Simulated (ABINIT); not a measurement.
# A GW chain in ABINIT: AlAs (F-43m), part 2 of 3

Aim: the G0W0 gap of AlAs (F-43m) on LDA, step by step.

ABINIT 10.8.3; LDA and many-body steps on it, plane waves. Known limits of the many-body steps: not at the basis limit; exchange with frozen shells missing; no spin-orbit coupling; coarse k mesh.

So far. Step 2 (Ground state): The gap is indirect, with the least direct gap 0.48 eV higher.

## (3) Bands along the symmetry lines

Level of this step: DFT, LDA, plane waves, norm-conserving pseudopotentials (ABINIT).

Levels along a band path, at the cheap level, show where the edges lie and whether the meshes to come will hold them.

The input, run.abi:

```
acell 3*1.0 Angstrom
rprim 
  0.000000000000 2.830400000000 2.830400000000
  2.830400000000 0.000000000000 2.830400000000
  2.830400000000 2.830400000000 -0.000000000000
ntypat 2
znucl 13 33
natom 2
typat 1 2
xred 
  0.000000000000 0.000000000000 0.000000000000
  0.250000000000 0.250000000000 0.250000000000
pp_dirpath "pseudos"
pseudos "Al.upf, As.upf"
ecut 34
iscf -2
irdden 1
kptopt 0
nkpt 50
kpt 
  0.00000000 0.00000000 0.00000000
  -0.06250000 -0.06250000 0.00000000
  -0.12500000 -0.12500000 0.00000000
  -0.18750000 -0.18750000 0.00000000
  -0.25000000 -0.25000000 0.00000000
  -0.31250000 -0.31250000 0.00000000
  -0.37500000 -0.37500000 0.00000000
  -0.43750000 -0.43750000 0.00000000
  -0.50000000 -0.50000000 0.00000000
  -0.48437500 -0.48437500 0.03125000
  -0.46875000 -0.46875000 0.06250000
  -0.45312500 -0.45312500 0.09375000
  -0.43750000 -0.43750000 0.12500000
  -0.42187500 -0.42187500 0.15625000
  -0.40625000 -0.40625000 0.18750000
  -0.39062500 -0.39062500 0.21875000
  -0.37500000 -0.37500000 0.25000000
  -0.37500000 0.00000000 0.37500000
  -0.32812500 0.00000000 0.32812500
  -0.28125000 0.00000000 0.28125000
  -0.23437500 0.00000000 0.23437500
  -0.18750000 0.00000000 0.18750000
  -0.14062500 0.00000000 0.14062500
  -0.09375000 0.00000000 0.09375000
  -0.04687500 0.00000000 0.04687500
  0.00000000 0.00000000 0.00000000
  0.00000000 0.00000000 0.06250000
  0.00000000 0.00000000 0.12500000
  0.00000000 0.00000000 0.18750000
  0.00000000 0.00000000 0.25000000
  0.00000000 0.00000000 0.31250000
  0.00000000 0.00000000 0.37500000
  0.00000000 0.00000000 0.43750000
  -0.00000000 -0.00000000 0.50000000
  -0.06250000 -0.03125000 0.46875000
  -0.12500000 -0.06250000 0.43750000
  -0.18750000 -0.09375000 0.40625000
  -0.25000000 -0.12500000 0.37500000
  -0.31250000 -0.15625000 0.34375000
  -0.37500000 -0.18750000 0.31250000
  -0.43750000 -0.21875000 0.28125000
  -0.50000000 -0.25000000 0.25000000
  -0.50000000 -0.28125000 0.21875000
  -0.50000000 -0.31250000 0.18750000
  -0.50000000 -0.34375000 0.15625000
  -0.50000000 -0.37500000 0.12500000
  -0.50000000 -0.40625000 0.09375000
  -0.50000000 -0.43750000 0.06250000
  -0.50000000 -0.46875000 0.03125000
  -0.50000000 -0.50000000 0.00000000
istwfk *1
nband 16
nbdbuf 2
tolwfr 1e-08
nstep 40
prtwf 0
prtvol 0
indata_prefix "in"
outdata_prefix "out"
tmpdata_prefix "tmp"
```

On the command line:

```
OMP_NUM_THREADS=1 mpirun -n 4 abinit run.abi > log
```

Numbers of over 12 decimals in the logs are rounded to 6 here.

The log of the run:

```text
.Version 10.8.3 of ABINIT. v10.8.2 released Aug 2026.

 Symmetries : space group F-4 3 m (#216); Bravais cF (face-center cubic)
[... echo of the input left out ...]
== DATASET  1 ==================================================================
-   mpi_nproc: 4, omp_nthreads: 1 (-1 if OMP is not activated)

--- !DatasetInfo
iteration_state: {dtset: 1, }
dimensions: {natom: 2, nkpt: 50, mband: 16, nsppol: 1, nspinor: 1, nspden: 1, mpw: 2922, }
cutoff_energies: {ecut:  34.0, pawecutdg:  -1.0, }
electrons: {nelect:   1.80000000E+01, charge:   0.00000000E+00, occopt:   1.00000000E+00, tsmear:   1.00000000E-02, }

 Real(R)+Recip(G) space primitive vectors, cartesian coordinates (Bohr,Bohr^-1):
 R(1)=  0.0000000  5.3486808  5.3486808  G(1)= -0.0934810  0.0934810  0.0934810
 R(2)=  5.3486808  0.0000000  5.3486808  G(2)=  0.0934810 -0.0934810  0.0934810
 R(3)=  5.3486808  5.3486808  0.0000000  G(3)=  0.0934810  0.0934810 -0.0934810
 Unit cell volume ucvol=  3.0603426E+02 bohr^3
 Angles (23,13,12)=  6.00000000E+01  6.00000000E+01  6.00000000E+01 degrees

 getcut: wavevector=  0.0000  0.0000  0.0000  ngfft=  40  40  40
         ecut(hartree)=     34.000   => boxcut(ratio)=   2.01462

--- Pseudopotential description ------------------------------------------------
- Al Generated using ONCVPSP code by D. R. Hamann
- 13.00000   3.00000  180309                  znucl, zion, pspdat
12 -1012 2 -1 1854                            pspcod,pspxc,lmax,lloc,mmax
     nproj     2     2     2
  pspatm : epsatm=    0.57439143
         --- l  ekb(1:nproj) -->
             0    5.725870    0.726131
             1    6.190420    0.914022
             2   -4.229503   -0.925599
 pspatm: atomic psp has been read  and splines computed

- As Generated using ONCVPSP code by D. R. Hamann
- 33.00000  15.00000  180309                  znucl, zion, pspdat
12 -1012 2 -1 1326                            pspcod,pspxc,lmax,lloc,mmax
     nproj     2     2     2
  pspatm : epsatm=   28.05037194
         --- l  ekb(1:nproj) -->
[...]
pspatm: atomic psp has been read  and splines computed

--------------------------------------------------------------------------------

================================================================================
 prteigrs : about to open file out_EIG
 Non-SCF case, kpt    1 (  0.00000  0.00000  0.00000), residuals and eigenvalues=
  3.22E-09  6.04E-09  8.55E-09  3.09E-09  7.31E-09  4.17E-09  3.65E-09  5.68E-09
  8.54E-09  5.61E-09  1.56E-09  4.35E-09  8.80E-09  4.19E-09  6.04E-09  8.06E-08
 -1.1354E+00 -1.1354E+00 -1.1354E+00 -1.1350E+00 -1.1350E+00 -3.0167E-01
  1.3630E-01  1.3630E-01  1.3630E-01  2.0372E-01  2.9299E-01  2.9299E-01
  2.9299E-01  4.5370E-01  4.7043E-01  4.7043E-01
 Non-SCF case, kpt    2 ( -0.06250 -0.06250  0.00000), residuals and eigenvalues=
  5.43E-09  1.70E-09  2.46E-09  3.48E-09  9.03E-09  8.42E-09  5.98E-09  2.49E-09
[...]
-1.1353E+00 -1.1352E+00 -1.1352E+00 -1.1349E+00 -1.1348E+00 -2.9978E-01
[...]
3.0116E-01  4.4600E-01  4.6555E-01  4.7299E-01
 Non-SCF case, kpt    3 ( -0.12500 -0.12500  0.00000), residuals and eigenvalues=
[...]
3.2256E-01  4.0723E-01  4.8063E-01  4.9496E-01
[...]
Non-SCF case, kpt   49 ( -0.50000 -0.46875  0.03125), residuals and eigenvalues=
[...]
Non-SCF case, kpt   50 ( -0.50000 -0.50000  0.00000), residuals and eigenvalues=
[...]
-1.1355E+00 -1.1355E+00 -1.1354E+00 -1.1350E+00 -1.1349E+00 -2.3025E-01
 -6.3729E-02  5.6456E-02  5.6456E-02  1.8594E-01  2.1763E-01  5.1103E-01
[...]
--- !ResultsGS
iteration_state: {dtset: 1, }
comment   : Summary of ground state results
lattice_vectors:
- [  0.0000000,   5.3486808,   5.3486808, ]
- [  5.3486808,   0.0000000,   5.3486808, ]
- [  5.3486808,   5.3486808,  -0.0000000, ]
lattice_lengths: [   7.56418,    7.56418,    7.56418, ]
lattice_angles: [ 60.000,  60.000,  60.000, ] # degrees, (23, 13, 12)
lattice_volume:   3.0603426E+02
convergence: {deltae:  0.000E+00, res2:  0.000E+00, residm:  9.986E-09, diffor:  0.000E+00, }
etotal    :  -1.08364152E+02
entropy   :   0.00000000E+00
fermie    :   1.36295806E-01
cartesian_stress_tensor: null
pressure_GPa: null
xred      :
- [  0.0000E+00,   0.0000E+00,   0.0000E+00, Al]
- [  2.5000E-01,   2.5000E-01,   2.5000E-01, As]
cartesian_forces: null
force_length_stats: {min: null, max: null, mean: null, }

 Integrated electronic density in atomic spheres:
 ------------------------------------------------
 Atom  Sphere_radius  Integrated_density
[...]
================================================================================

 ----iterations are completed or convergence reached----

 Mean square residual over all n,k,spin=   52.727E-10; max=  99.863E-10
 reduced coordinates (array xred) for    2 atoms
       0.000000000000      0.000000000000      0.000000000000
       0.250000000000      0.250000000000      0.250000000000

 cartesian coordinates (angstrom) at end:
    1      0.000000     0.000000     0.000000
    2      1.415200     1.415200     1.415200
 length scales=  1.889726125908  1.889726125908  1.889726125908 bohr
              =  1.000000000000  1.000000000000  1.000000000000 angstroms
 prteigrs : about to open file out_EIG
 Eigenvalues (hartree) for nkpt=  50  k points:
 kpt#   1, nband= 16, wtk=  1.00000, kpt=  0.0000  0.0000  0.0000 (reduced coord)
[...]
kpt#   2, nband= 16, wtk=  1.00000, kpt= -0.0625 -0.0625  0.0000 (reduced coord)
[...]
kpt#   3, nband= 16, wtk=  1.00000, kpt= -0.1250 -0.1250  0.0000 (reduced coord)
[...]
kpt#  49, nband= 16, wtk=  1.00000, kpt= -0.5000 -0.4687  0.0313 (reduced coord)
[...]
kpt#  50, nband= 16, wtk=  1.00000, kpt= -0.5000 -0.5000  0.0000 (reduced coord)
  -1.13550   -1.13550   -1.13537   -1.13503   -1.13487   -0.23025   -0.06373    0.05646
   0.05646    0.18594    0.21763    0.51103    0.51103    0.56045    0.60131    0.60369

== END DATASET(S) ==============================================================
================================================================================

 -outvars: echo values of variables after computation  --------
            nband          16
             nkpt          50
          spgroup         216
 [... the other variables as echoed above ...]

 Calculation completed.
```

The job ended after 11 s (4 MPI ranks of Arm Neoverse V2, shared host; peak memory 0.28 GiB).

Numbers from this step:

* gap: 1.351 eV
* k of the valence top: 0, 0, 0
* k of the conduction bottom: -0.5, -0.5, 0
* least direct gap: 1.835 eV

The gap is 1.351 eV, as in the run before at this level.

The electronic bands at the labelled points (eV, zero at the top of the highest filled band):

| point | band 6 | band 7 | band 8 | band 9 | band 10 | band 11 | band 12 | band 13 |
| --- | --- | --- | --- | --- | --- | --- | --- | --- |
| Γ | -11.92 | 0.00 | 0.00 | 0.00 | 1.83 | 4.26 | 4.26 | 4.26 |
| halfway | -11.15 | -3.25 | -1.34 | -1.34 | 2.51 | 3.68 | 6.79 | 6.79 |
| X | -9.97 | -5.44 | -2.17 | -2.17 | 1.35 | 2.21 | 10.20 | 10.20 |
| halfway | -9.97 | -5.36 | -2.72 | -2.08 | 1.71 | 2.95 | 9.44 | 9.45 |
| U | -10.00 | -5.19 | -3.43 | -1.80 | 2.16 | 4.90 | 8.12 | 8.20 |
| jump to K | -10.00 | -5.19 | -3.43 | -1.80 | 2.16 | 4.90 | 8.12 | 8.20 |
| halfway | -11.08 | -3.72 | -2.01 | -0.46 | 3.61 | 4.88 | 5.15 | 5.83 |
| Γ | -11.92 | 0.00 | 0.00 | 0.00 | 1.83 | 4.26 | 4.26 | 4.26 |
| halfway | -11.35 | -3.42 | -0.48 | -0.48 | 2.49 | 4.89 | 4.89 | 6.32 |
| L | -10.51 | -5.59 | -0.82 | -0.82 | 2.01 | 4.66 | 4.66 | 7.60 |
| halfway | -10.26 | -5.28 | -2.71 | -1.54 | 3.59 | 4.17 | 6.63 | 7.57 |
| W | -9.94 | -5.10 | -3.19 | -2.84 | 4.26 | 5.57 | 5.62 | 6.00 |
| halfway | -9.96 | -5.29 | -2.70 | -2.55 | 2.42 | 3.33 | 8.04 | 8.77 |
| X | -9.97 | -5.44 | -2.17 | -2.17 | 1.35 | 2.21 | 10.20 | 10.20 |

The electronic bands as a text plot (rows in eV, shown from -8.0 to 6.8 only):

```
    6.5 |    +++           +++              +         ++++ ++
    5.9 |    +              +++++++                  +   +++
    5.3 |  ++                 +++  ++      +        +    +++
    4.6 | +              ++     ++++++  ++++++++++++   ++   +
    4.0 |++  +                     ++++++           ++++++++
    3.4 |  ++ ++        +     +++++                  ++     ++
    2.8 |    ++++++    +   +++     ++    +++        +         ++
    2.2 | +     ++ ++++  ++          +  +   ++++++++         ++ +
    1.6 |+        +++++++             ++                       ++
    0.9 |
    0.3 |
   -0.3 |****                   *************
   -0.9 |    *              ****   ***       ********
   -1.5 |  ** ****        **     ****    **         ***
   -2.1 |    *    ********      *                    * **     ***
   -2.8 |              **     ** **        *          *  ******
   -3.4 |     **         *****              *          *****
   -4.0 |       **              *            **
   -4.6 |         *         ****
   -5.2 |          *********                   **   *************
   -5.8 |                                        ***
   -6.5 |
   -7.1 |
   -7.7 |
         Γ           X  U|K            Γ         L        W     X
```

## (4) Empty states on the mesh, 4×4×4 mesh, 43 bands

The sums over transitions need many empty states on a uniform mesh; this step solves for them.

The input, run.abi:

```
acell 3*1.0 Angstrom
rprim 
  0.000000000000 2.830400000000 2.830400000000
  2.830400000000 0.000000000000 2.830400000000
  2.830400000000 2.830400000000 -0.000000000000
ntypat 2
znucl 13 33
natom 2
typat 1 2
xred 
  0.000000000000 0.000000000000 0.000000000000
  0.250000000000 0.250000000000 0.250000000000
pp_dirpath "pseudos"
pseudos "Al.upf, As.upf"
ecut 34
ngkpt 4 4 4
nshiftk 1
shiftk 0 0 0
kptopt 1
chksymbreak 0
iscf -2
irdden 1
istwfk *1
nband 43
nbdbuf 4
tolwfr 1e-09
nstep 60
prtvol 0
indata_prefix "in"
outdata_prefix "out"
tmpdata_prefix "tmp"
```

The log of the run:

```text
.Version 10.8.3 of ABINIT. v10.8.2 released Aug 2026.

 Symmetries : space group F-4 3 m (#216); Bravais cF (face-center cubic)
[... echo of the input left out ...]
== DATASET  1 ==================================================================
-   mpi_nproc: 4, omp_nthreads: 1 (-1 if OMP is not activated)

--- !DatasetInfo
iteration_state: {dtset: 1, }
dimensions: {natom: 2, nkpt: 8, mband: 43, nsppol: 1, nspinor: 1, nspden: 1, mpw: 2914, }
cutoff_energies: {ecut:  34.0, pawecutdg:  -1.0, }
electrons: {nelect:   1.80000000E+01, charge:   0.00000000E+00, occopt:   1.00000000E+00, tsmear:   1.00000000E-02, }

 Real(R)+Recip(G) space primitive vectors, cartesian coordinates (Bohr,Bohr^-1):
 R(1)=  0.0000000  5.3486808  5.3486808  G(1)= -0.0934810  0.0934810  0.0934810
 R(2)=  5.3486808  0.0000000  5.3486808  G(2)=  0.0934810 -0.0934810  0.0934810
 R(3)=  5.3486808  5.3486808  0.0000000  G(3)=  0.0934810  0.0934810 -0.0934810
 Unit cell volume ucvol=  3.0603426E+02 bohr^3
 Angles (23,13,12)=  6.00000000E+01  6.00000000E+01  6.00000000E+01 degrees

 getcut: wavevector=  0.0000  0.0000  0.0000  ngfft=  40  40  40
         ecut(hartree)=     34.000   => boxcut(ratio)=   2.01462

--- Pseudopotential description ------------------------------------------------
- Al Generated using ONCVPSP code by D. R. Hamann
- 13.00000   3.00000  180309                  znucl, zion, pspdat
12 -1012 2 -1 1854                            pspcod,pspxc,lmax,lloc,mmax
     nproj     2     2     2
  pspatm : epsatm=    0.57439143
         --- l  ekb(1:nproj) -->
             0    5.725870    0.726131
             1    6.190420    0.914022
             2   -4.229503   -0.925599
 pspatm: atomic psp has been read  and splines computed

- As Generated using ONCVPSP code by D. R. Hamann
- 33.00000  15.00000  180309                  znucl, zion, pspdat
12 -1012 2 -1 1326                            pspcod,pspxc,lmax,lloc,mmax
     nproj     2     2     2
  pspatm : epsatm=   28.05037194
         --- l  ekb(1:nproj) -->
[...]
pspatm: atomic psp has been read  and splines computed

--------------------------------------------------------------------------------

================================================================================
 prteigrs : about to open file out_EIG
 Non-SCF case, kpt    1 (  0.00000  0.00000  0.00000), residuals and eigenvalues=
  3.60E-10  4.42E-10  4.77E-10  7.57E-10  7.17E-10  2.20E-10  1.58E-10  4.40E-10
  9.11E-10  8.01E-10  1.42E-10  2.33E-10  4.74E-10  5.35E-10  3.83E-10  8.24E-10
  1.20E-10  3.22E-10  8.52E-10  1.65E-10  2.09E-10  3.71E-10  4.72E-10  4.01E-10
[...]
-1.1354E+00 -1.1354E+00 -1.1354E+00 -1.1350E+00 -1.1350E+00 -3.0167E-01
  1.3630E-01  1.3630E-01  1.3630E-01  2.0372E-01  2.9299E-01  2.9299E-01
  2.9299E-01  4.5370E-01  4.7043E-01  4.7043E-01  5.5365E-01  5.5365E-01
  5.5365E-01  6.7473E-01  1.0027E+00  1.0027E+00  1.0027E+00  1.0785E+00
  1.0785E+00  1.0848E+00  1.0848E+00  1.0848E+00  1.1518E+00  1.1518E+00
  1.1518E+00  1.4412E+00  1.4671E+00  1.4671E+00  1.4671E+00  1.5360E+00
  1.5360E+00  1.6188E+00  1.6188E+00  1.6188E+00  1.6326E+00  1.6327E+00
  1.6399E+00
 prteigrs : prtvol=0 or 1, do not print more k-points.

--- !ResultsGS
iteration_state: {dtset: 1, }
comment   : Summary of ground state results
lattice_vectors:
- [  0.0000000,   5.3486808,   5.3486808, ]
- [  5.3486808,   0.0000000,   5.3486808, ]
- [  5.3486808,   5.3486808,  -0.0000000, ]
lattice_lengths: [   7.56418,    7.56418,    7.56418, ]
lattice_angles: [ 60.000,  60.000,  60.000, ] # degrees, (23, 13, 12)
lattice_volume:   3.0603426E+02
convergence: {deltae:  0.000E+00, res2:  0.000E+00, residm:  9.996E-10, diffor:  0.000E+00, }
etotal    :  -1.08364152E+02
entropy   :   0.00000000E+00
fermie    :   1.36295806E-01
cartesian_stress_tensor: null
pressure_GPa: null
xred      :
- [  0.0000E+00,   0.0000E+00,   0.0000E+00, Al]
- [  2.5000E-01,   2.5000E-01,   2.5000E-01, As]
cartesian_forces: null
force_length_stats: {min: null, max: null, mean: null, }

 Integrated electronic density in atomic spheres:
 ------------------------------------------------
 Atom  Sphere_radius  Integrated_density
[...]
================================================================================

 ----iterations are completed or convergence reached----

 Mean square residual over all n,k,spin=   48.900E-11; max=  99.963E-11
 reduced coordinates (array xred) for    2 atoms
[...]
0.250000000000      0.250000000000      0.250000000000

 cartesian coordinates (angstrom) at end:
    1      0.000000     0.000000     0.000000
    2      1.415200     1.415200     1.415200
 length scales=  1.889726125908  1.889726125908  1.889726125908 bohr
              =  1.000000000000  1.000000000000  1.000000000000 angstroms
 prteigrs : about to open file out_EIG
 Eigenvalues (hartree) for nkpt=   8  k points:
 kpt#   1, nband= 43, wtk=  0.01563, kpt=  0.0000  0.0000  0.0000 (reduced coord)
[...]
1.07847    1.08481    1.08481    1.08481    1.15177    1.15177    1.15177    1.44122
   1.46708    1.46708    1.46708    1.53602    1.53602    1.61876    1.61876    1.61876
   1.63259    1.63268    1.63986
 prteigrs : prtvol=0 or 1, do not print more k-points.

== END DATASET(S) ==============================================================
================================================================================

 -outvars: echo values of variables after computation  --------
            nband          43
             nkpt           8
          spgroup         216
 [... the other variables as echoed above ...]

 Calculation completed.
```

It took 9.2 s on 4 MPI ranks; peak memory 0.27 GiB.

This step gave:

* gap: 1.351 eV
* k of the valence top: 0, 0, 0
* k of the conduction bottom: 0.5, 0.5, 0
* least direct gap: 1.835 eV
* k points computed: 8
* lowest point of the top converged band, above the valence top: 35.02 eV

On this mesh the gap is 1.351 eV.

(Continued in part 3 of 3.)

[Paths, hosts, dates, memory and timing lines, banners, echoed tables and standing remarks are left out of the program output.]

[Logs are printed without paths, hosts, clocks, repeated set-up lines and the standing remarks that a program may print on its own settings, such as how far it seeks lower states.]

[Runs of the session that timed out or met a known fault of the program may be left out.]

[Hosts, paths, dates, database ids (printed as entryN), source tags and the programs' standing remarks are cut or masked in the printed files.]

[G0W0 gaps are taken among the corrected bands and points alone; a level outside them can change the order at an edge.]

[Where the unnamed code stands beside ABINIT at settings called matched, ABINIT's density can come from a denser mesh and the files from another edition; pairs whose starting gaps differed by over 0.03 eV were left out, so agreement reads better than it is.]
